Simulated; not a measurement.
```cif
data_aln
_symmetry_space_group_name_H-M 'F-43m'
_symmetry_Int_Tables_number 216
_cell_length_a 4.3421
_cell_length_b 4.3421
_cell_length_c 4.3421
_cell_angle_alpha 90.000
_cell_angle_beta 90.000
_cell_angle_gamma 90.000
_cell_volume 81.86
loop_
_atom_site_label
_atom_site_type_symbol
_atom_site_symmetry_multiplicity
_atom_site_Wyckoff_symbol
_atom_site_fract_x
_atom_site_fract_y
_atom_site_fract_z
_atom_site_occupancy
Al1 Al 4 a 0.00000 0.00000 0.00000 1
N1 N 4 c 0.25000 0.25000 0.25000 1
_calc_subject 'AlN (F-43m): phonons and vibrational spectra'
_calc_method 'DFT LDA, scalar-relativistic, plane waves, PAW; PAW set soft_1'
_calc_program 'unnamed code'
_calc_settings_of_one_run 'cutoff 420 eV, 8×8×8 k-mesh, 4×4×4 q-mesh, fixed occupations, PAW set soft 1'
_calc_cost '4 runs, 23 s in all on 4 threads of AMD EPYC 9R14 (Zen 4), shared host (the runs of this entry)'
_calc_notes 'The program’s warnings: phonon interpolation lacks quadrupole term. The program warns that the interpolation holds no quadrupole term, so branches close to Γ can be off in this crystal. The PAW files were made for PBE and serve the other functionals too. With the macroscopic field of the longitudinal modes the top of the zone-centre spectrum lies at 902 cm⁻¹, against 665 cm⁻¹ without it. Averaged over orientations, the strongest Raman line at 532 nm and 300 K is at 665 cm⁻¹, among the modes without the field; their longitudinal partners can be Raman active too. These are harmonic frequencies at zero temperature: anharmonic shifts, linewidths and thermal expansion are left out.'
_calc_space_group_after_relaxation_within_0p01_a 'F-43m'
_calc_volume_per_atom '10.2 Å³'
_calc_gap_on_the_k_mesh '3.25 eV'
_calc_highest_optical_mode_at_the_zone_centre_no_lo_to_term '665 cm⁻¹'
_calc_top_of_the_zone_centre_spectrum_with_the_field '902 cm⁻¹'
_calc_lowest_optical_zone_centre_mode '665 cm⁻¹'
_calc_mean_high_frequency_dielectric_constant '4.54'
_calc_mean_static_dielectric_constant '8.36'
_calc_largest_born_charge_third_of_the_trace '2.54 e'
_calc_lowest_mode_on_the_q_mesh_acoustic_modes_at_gamma_apart '164 cm⁻¹'
_calc_highest_frequency_on_the_path_or_at_a_solved_wavevector '902 cm⁻¹'
_calc_zero_point_energy_per_atom '98.1 meV'
_calc_heat_capacity_at_300_k '15.0 J/(mol atoms K)'
_calc_vibrational_entropy_at_300_k '10.2 J/(mol atoms K)'
_calc_debye_temperature_second_moment '1046 K'
_calc_imaginary_modes_on_the_4x4x4_q_mesh 'none'
```

[Logs are printed without paths, hosts, clocks, repeated set-up lines and the standing remarks that a program may print on its own settings, such as how far it seeks lower states.]

[Hosts, paths, dates, database ids (printed as entryN), source tags and the programs' standing remarks are cut or masked in the printed files.]
